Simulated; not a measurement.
## V_P in GaP (F-43m), charge −1

Wanted: the geometry of V_P at charge −1 in GaP (F-43m), and the states that it brings. We take a cell of 54 host atoms with 1 P taken out.

Program: an electronic-structure code. Level of theory: plane-wave PAW DFT, r2SCAN and HSE06; relaxation and single points of a defect supercell at fixed charge in a uniform background. Results are calculated unless marked as measured.

## Step 1: Starting point

The cell holds 53 atoms: 27 Ga and 26 P. Its edges and angles: a = 11.565 Å, b = 11.565 Å, c = 11.565 Å, α = 60.0°, β = 60.0°, γ = 60.0°. It derives from GaP (space group F-43m). Nearest the centre at fractional (0.583, 0.583, 0.250): Ga48 at 2.36 Å, Ga44 at 2.36 Å, Ga32 at 2.36 Å, Ga50 at 2.36 Å, P27 at 3.85 Å, P10 at 3.85 Å, P22 at 3.85 Å, P35 at 3.85 Å. The cell carries charge −1.

As a file:

```xyz
53
Lattice="0.0000 8.1774 8.1774 8.1774 0.0000 8.1774 8.1774 8.1774 0.0000" Properties=species:S:1:pos:R:3 pbc="T T T"
Ga    0.0000    0.0000    0.0000
P     4.0887    4.0887    4.0887
Ga    2.7258    2.7258    0.0000
P     6.8145    6.8145    4.0887
Ga    5.4517    5.4517    0.0000
P     9.5404    9.5404    4.0887
Ga    2.7258    0.0000    2.7258
P     6.8145    4.0887    6.8145
Ga    5.4516    2.7258    2.7258
P     9.5403    6.8145    6.8145
Ga    8.1774    5.4517    2.7258
P    12.2662    9.5404    6.8145
Ga    5.4517    0.0000    5.4517
P     9.5404    4.0887    9.5404
Ga    8.1774    2.7258    5.4517
P    12.2662    6.8145    9.5404
Ga   10.9033    5.4517    5.4517
P    14.9920    9.5404    9.5404
Ga    0.0000    2.7258    2.7258
P     4.0887    6.8145    6.8145
Ga    2.7258    5.4516    2.7258
P     6.8145    9.5403    6.8145
Ga    5.4517    8.1774    2.7258
P     9.5404   12.2662    6.8145
Ga    2.7258    2.7258    5.4516
Ga    5.4516    5.4516    5.4516
P     9.5403    9.5403    9.5403
Ga    8.1774    8.1774    5.4516
P    12.2662   12.2662    9.5403
Ga    5.4517    2.7258    8.1774
P     9.5404    6.8145   12.2662
Ga    8.1774    5.4516    8.1774
P    12.2662    9.5403   12.2662
Ga   10.9033    8.1774    8.1774
P    14.9920   12.2662   12.2662
Ga    0.0000    5.4517    5.4517
P     4.0887    9.5404    9.5404
Ga    2.7258    8.1774    5.4517
P     6.8145   12.2662    9.5404
Ga    5.4517   10.9033    5.4517
P     9.5404   14.9920    9.5404
Ga    2.7258    5.4517    8.1774
P     6.8145    9.5404   12.2662
Ga    5.4516    8.1774    8.1774
P     9.5403   12.2662   12.2662
Ga    8.1774   10.9033    8.1774
P    12.2662   14.9920   12.2662
Ga    5.4517    5.4517   10.9033
P     9.5404    9.5404   14.9920
Ga    8.1774    8.1774   10.9033
P    12.2662   12.2662   14.9920
Ga   10.9033   10.9033   10.9033
P    14.9920   14.9920   14.9920
```

The host's dielectric constants go in as inputs: 10.68 for the electrons alone, 12.72 with the ions, computed on the host (DFPT, PBEsol).

The cell's shortest repeat is 11.6 Å.

## Step 2: Relaxation, r2SCAN

Random displacements of about 0.05 Å break the site symmetry at the start, so that the relaxation can reach a distorted minimum if there is one. Forces are taken on a 2×2×2 shifted mesh. The cell holds 1 electron more than the neutral one, with a uniform background that keeps it neutral on the whole.

The input, qm1.relax/input.yaml:

```yaml
crystal:
  lattice:
    - [0.0, 2.7258125, 2.7258125]
    - [2.7258125, 0.0, 2.7258125]
    - [2.7258125, 2.7258125, 0.0]
  atoms:
    - { symbol: Ga, position: [0.0, 0.0, 0.0] }
    - { symbol: P, position: [0.75, 0.75, 0.75] }
  supercell: [3, 3, 3]
  defects: [{ vacancy: 25 }]
total_charge: -1
basis:
  ecutwfc: 500
  xc_grid: 2
hamiltonian:
  xc: r2scan
  pseudopotentials: { kind: paw, paw: { folder: soft_1 } }
kpoints:
  mp_grid: { grid: [2, 2, 2], shift: [0.5, 0.5, 0.5] }
scf:
  occupations: { method: fixed }
  max_iter: 80
output:
  forces: true
  charged_corrections:
    epsilon: 10.68
    static_epsilon: 12.72
    defect_position: [0.583333, 0.583333, 0.25]
relax:
  f_tol: 0.02
  max_steps: 60
  random_displacement: { amplitude: 0.05, seed: 4466 }
checkpoint:
  write: "../qm1.relax.run"
  compress: false
  write_wavefunctions: true
  write_every: 100000
```

The run is started by

```console
$ dft run input.yaml --threads 32 --pin off --max-ram 84787MiB --backend cuda --events-out ev --progress --plain --runs-dir out --max-vram 78GiB
```

Numbers of over 12 decimals in the logs are rounded to 6 here.

Log:

```text
[... repeated set-up lines and file paths are left out, and long positions are rounded to six places ...]
Engine: dft, aarch64-unknown-linux-gnu
Pseudopotentials: kind: paw
Pseudopotential: Ga, paw, valence charge 13, recommended cutoff 500 eV (meta_gga), soft_1/Ga.paw
Pseudopotential: P, paw, valence charge 5, recommended cutoff 500 eV (meta_gga), soft_1/P.paw
Functional definition: r2SCAN
  parameter k0 = 0.174
  parameter k1 = 0.065
  parameter a1 = 4.9479
  exchange = r2scan_x(k0 = k0, k1 = k1, a1 = a1)
  correlation = r2scan_c
[...]
Crystal: 53 atoms, lattice volume = 1093.658 Å³
Basis set: ecut = 500 eV, 27725 PW (Γ), exchange–correlation on 180×180×180 points (8 copies of the dense FFT grid, shifted against one another)
Bands: 294, of which v1, the nominal top of the filled ones, is band 241 counted from 1 (240 counted from 0)
Symmetry: 1 space group operations
k-points: 4 of 8 (time reversal used)
Non-local potential: Ga, projectors of the file, l = 0: 2, l = 1: 2, l = 2: 3, l = 3: 1
Non-local potential: P, projectors of the file, l = 0: 2, l = 1: 2, l = 2: 1
PAW form: soft (Blöchl's): semilocal exchange-correlation on the pseudo side does not see the compensation charge
PAW frozen core: Ga, regenerated for the run's functional (the file was generated under x = pbe(κ = 0.804, μ = 0.219515), c = pbe(β = 0.066725))
PAW frozen core: P, regenerated for the run's functional (the file was generated under x = pbe(κ = 0.804, μ = 0.219515), c = pbe(β = 0.066725))
PAW one-centre angular grid: Ga, 590 points (default); XC on 160 Gauss nodes
PAW one-centre angular grid: P, 302 points (default); XC on 160 Gauss nodes
Initial density: superposition of atomic densities (chi_scale 0.1, normalization cell, long waves kept (reshape's long-wave potential 0.06 eV rms))
Initial wavefunctions: pseudopotential atomic-orbital guess
[...]
Functional: x = r2scan, c = r2scan; τ floored in thin density (d = 2e-4 eV/Å³)
SCF iter   1: F=—  HF=-122090.448142 eV  |Δ(HF+E_count)|=         —  Δρ=4.45e-2  dr2=1.66e1  dr2_τ=4.55e-1  Hψ=3572
preconditioner: auto → Resta (q_TF=auto, 2.380 Å⁻¹)  ε∞=4.0  [insulator: Δε(μ)=0.205 eV  Ē_g=14.323 eV  n_scr=258 (ndim 8)  ℏωp=24.7 eV  f_vac=0.000  ε∞_Penn≈4.0]
SCF iter   2: F=—  HF=-122090.440655 eV  |Δ(HF+E_count)|=   7.49e-3  Δρ=2.68e-2  dr2=5.36e0  dr2_τ=2.91e-2  Hψ=1616
[...]
SCF iter   8: F=-122091.216108 eV  HF=-122091.216103 eV  |Δ(HF+E_count)|=   2.41e-5  Δρ=2.31e-5  dr2=7.13e-6  dr2_τ=6.51e-8  Hψ=4567
SCF 1 converged in 8 iterations: F = -122091.216108 eV  dr2 = 7.13e-6
  greatest PAW one-centre occupation: 0.993 electrons in one spin orbital (limit 2), on the Ga atom at site 49 (counted from 0), in its partial waves of l = 2
relax step   1: F+E_penalty+E_count = -122091.21610763 eV  Δ(F+E_penalty+E_count) = +0.000e0 eV  max|allowed force component| = 1.144e0 eV/Å  Δτ_max = 0.0000 Å  (8 SCF iters, dr2 threshold 1.00e-5 eV, accepted)
[... the SCF cycles and remarks between the steps are left out from here to the last step ...]
relax step   2: F+E_penalty+E_count = -122092.33723290 eV  Δ(F+E_penalty+E_count) = -1.121e0 eV  max|allowed force component| = 4.968e-1 eV/Å  Δτ_max = 0.1959 Å  (6 SCF iters, dr2 threshold 8.18e-5 eV, accepted)
relax step   3: F+E_penalty+E_count = -122092.53620502 eV  Δ(F+E_penalty+E_count) = -1.990e-1 eV  max|allowed force component| = 9.805e-2 eV/Å  Δτ_max = 0.1002 Å  (6 SCF iters, dr2 threshold 1.54e-5 eV, accepted)
relax step   4: F+E_penalty+E_count = -122092.54586461 eV  Δ(F+E_penalty+E_count) = -9.660e-3 eV  max|allowed force component| = 5.838e-2 eV/Å  Δτ_max = 0.0244 Å  (7 SCF iters, dr2 threshold 6.01e-7 eV, accepted)
relax step   5: F+E_penalty+E_count = -122092.55036730 eV  Δ(F+E_penalty+E_count) = -4.503e-3 eV  max|allowed force component| = 3.783e-2 eV/Å  Δτ_max = 0.0387 Å  (7 SCF iters, accepted)
relax step   6: F+E_penalty+E_count = -122092.55258254 eV  Δ(F+E_penalty+E_count) = -2.215e-3 eV  max|allowed force component| = 2.343e-2 eV/Å  Δτ_max = 0.0376 Å  (7 SCF iters, dr2 threshold 5.07e-7 eV, accepted)
[...]
SCF iter   1: F=—  HF=-122092.531759 eV  |Δ(HF+E_count)|=         —  Δρ=9.62e-4  dr2=6.40e-3  dr2_τ=8.72e-3  Hψ=2336
[...]
SCF iter   7: F=-122092.553573 eV  HF=-122092.553573 eV  |Δ(HF+E_count)|=   5.51e-7  Δρ=1.74e-6  dr2=3.72e-8  dr2_τ=9.09e-10  Hψ=3963
SCF 7 converged in 7 iterations: F = -122092.553573 eV  dr2 = 3.72e-8
[...]
relax step   7: F+E_penalty+E_count = -122092.55357319 eV  Δ(F+E_penalty+E_count) = -9.906e-4 eV  max|allowed force component| = 9.937e-3 eV/Å  Δτ_max = 0.0325 Å  (7 SCF iters, accepted)
[...]
NSCF: frozen V_eff on 4 k-points
the band table was solved once a step of the walk had ended and its energy, with any forces and stress, was formed, with the checks that follow a solve (5634 applications of the Hamiltonian). They found nothing against the state; [...]
[...]
iter 1 solved again at ethr=7.71e-12 eV; its pass at ethr=3.10e-3 eV (dr2=3.71e-8 eV) is discarded
SCF iter   1: F=—  HF=-122092.553573 eV  |Δ(HF+E_count)|=         —  Δρ=1.74e-6  dr2=3.72e-8  dr2_τ=9.08e-10  Hψ=4240
[...]
SCF iter   2: F=-122092.553573 eV  HF=-122092.553573 eV  |Δ(HF+E_count)|=   1.70e-8  Δρ=1.09e-6  dr2=1.53e-8  dr2_τ=1.02e-10  Hψ=3195
SCF 8 converged in 2 iterations: F = -122092.553573 eV  dr2 = 1.53e-8
[...]
NSCF: frozen V_eff on 4 k-points
the band table was solved once a step of the walk had ended and its energy, with any forces and stress, was formed, with the checks that follow a solve (4193 applications of the Hamiltonian). They found nothing against the state; [...]
SCF converged after 2 iterations
Free energy (F): -122092.553573 eV
Harris-Foulkes:  -122092.553573 eV  (|F-HF|=1.10e-8)
Internal energy: -122092.553573 eV  (E = F + TS)
E sigma→0 (E₀):  -122092.553573 eV
Fermi energy:    7.834224 eV
--- Per-component energies (eV) ---
  E_band       = -1907.801815
  E_kinetic    = 4789.788258
  E_local      = -45345.952851  (includes V_loc(G=0)·N_el)
  E_nonlocal   = -1635.085225
  E_hartree    = 27489.466344
  E_xc         = -3328.658465
  E_vxc        = -3263.133668  (∫ρ·V_xc dr)
  E_paw        = -68891.801893  (= ΣΔE_a)
  E_vpaw       = -11589.732514  (= ΣTr[D̂ρ^β])
  E_aug_tail   = 0.000843  (compensation charges beyond the density's cutoff)
  E_vtau       = 157.382290  (kinetic-family band-sum trace: ∫τ·v_τ [+ j·A + Jᵃ·Aᵃ] dr)
  E_ewald      = -35150.315923
  E_core_change = -19.994662  (= ΣΔE_core)
  E_smearing   = -0.000000  (= −TS)
  E_closure    = -0.000000  (closes the sum)
  E_deformation_potential = -13.238458  (in the stress; not in F)
  Σ components = -122092.553573   (vs F -122092.553573, Δ=0.00e0)
--- Forces (eV/Å), atoms counted from 1 ---
  atom   1  Ga     0.00314168     0.00031503    -0.00335565
  atom   2  P     -0.00033527     0.00005435    -0.00036265
  [... 4 atoms left out ...]
  [... 47 more lines of this table ...]
  max |Σ_I F_I| component: 4.82e-4 eV/Å
--- Charged-cell corrections in eV (Makov–Payne, q = -1.000 e, ε = 12.720) ---
  F (periodic)     = -122092.553573  (uncorrected; the corrections below are reported, never added to it)
  E_corr1          = +0.158677  (monopole, q²α_M/2εL)
  F Makov-Payne    = -122092.394896  (F + E_corr1; no measured alignment; for a localised charge, not one spread in a band: unchecked)
  no potential alignment in this run, which stands beside a crystal: run the host's input off dft write-host-input, and read the two finished runs by dft place-levels (neither reads a slab, a wire or a sheet, whose cell leaves a vacuum)
--- Band table (eV) ---
  k-point 0: bands = ["-8.4327", "-8.4326", "-8.4302", "-8.4273", "-8.4271", "-8.4225", "-8.4170", "-8.4168", "-8.4104", "-8.4084", [... rest cut ...]
  k-point 1: bands = ["-8.4375", "-8.4339", "-8.4329", "-8.4290", "-8.4263", "-8.4216", "-8.4158", "-8.4130", "-8.4094", "-8.4069", [... rest cut ...]
--- Relaxed structure (7 steps of the walk, 7 accepted, 0 SCFs on fresh bases) ---
  F+E_penalty+E_count = -122092.55357319 eV   max|allowed force component| = 9.937e-3 eV/Å
  atoms:
    - { symbol: Ga, position: [0.000418, 0.000330, -0.000889] }
    - { symbol: P, position: [0.249992, 0.249802, 0.249401] }
    [... 4 atoms left out ...]
  [... 47 more lines of this table ...]
```

Wall time 11 s (1 × NVIDIA GB200 with 32 threads of Arm Neoverse V2, shared host); peak memory 2.9 GiB.

Relaxation path:

```csv
step,energy less that of the first step (eV),largest force component (eV/Å)
1,0.0000,1.1440
2,-1.1211,0.4968
3,-1.3201,0.0980
4,-1.3298,0.0584
5,-1.3343,0.0378
6,-1.3365,0.0234
7,-1.3375,0.0099
```

The atoms that moved most (Å, from the sites as typed, ahead of the random displacement, the mean shift of all atoms taken out):

```csv
atom,dx,dy,dz,length
Ga44,0.178,-0.202,0.174,0.321
Ga32,-0.205,0.174,0.174,0.320
Ga48,0.175,0.173,-0.200,0.318
Ga50,-0.075,-0.072,-0.073,0.127
P37,0.039,-0.049,-0.020,0.066
P10,-0.049,-0.020,0.038,0.065
P14,-0.048,0.038,-0.021,0.065
P47,0.038,-0.020,-0.048,0.064
```

The largest force component ends at 0.0099 eV/Å, within the tolerance of 0.02 eV/Å. The energy fell by 1.34 eV, counted from the randomly displaced start.

Neighbours of the ideal centre at the end:

```csv
atom,distance (Å)
Ga44,2.038
Ga32,2.039
Ga48,2.047
Ga50,2.236
P10,3.790
P22,3.792
P37,3.793
P14,3.794
P47,3.798
P35,3.799
P20,3.801
P8,3.803
P29,3.805
P27,3.837
P31,3.840
P43,3.842
```

(Part 1 of 2 ends here.)

[Logs are printed without paths, hosts, clocks, repeated set-up lines and the standing remarks that a program may print on its own settings, such as how far it seeks lower states.]

[Hosts, paths, dates, database ids (printed as entryN), source tags and the programs' standing remarks are cut or masked in the printed files.]

[A defect's name tells the site on which it was built; relaxed atoms can leave that site.]

[For some hosts the program warned that the k-mesh of the response run may be too coarse for force constants and the static dielectric constant; such warnings are not shown here.]
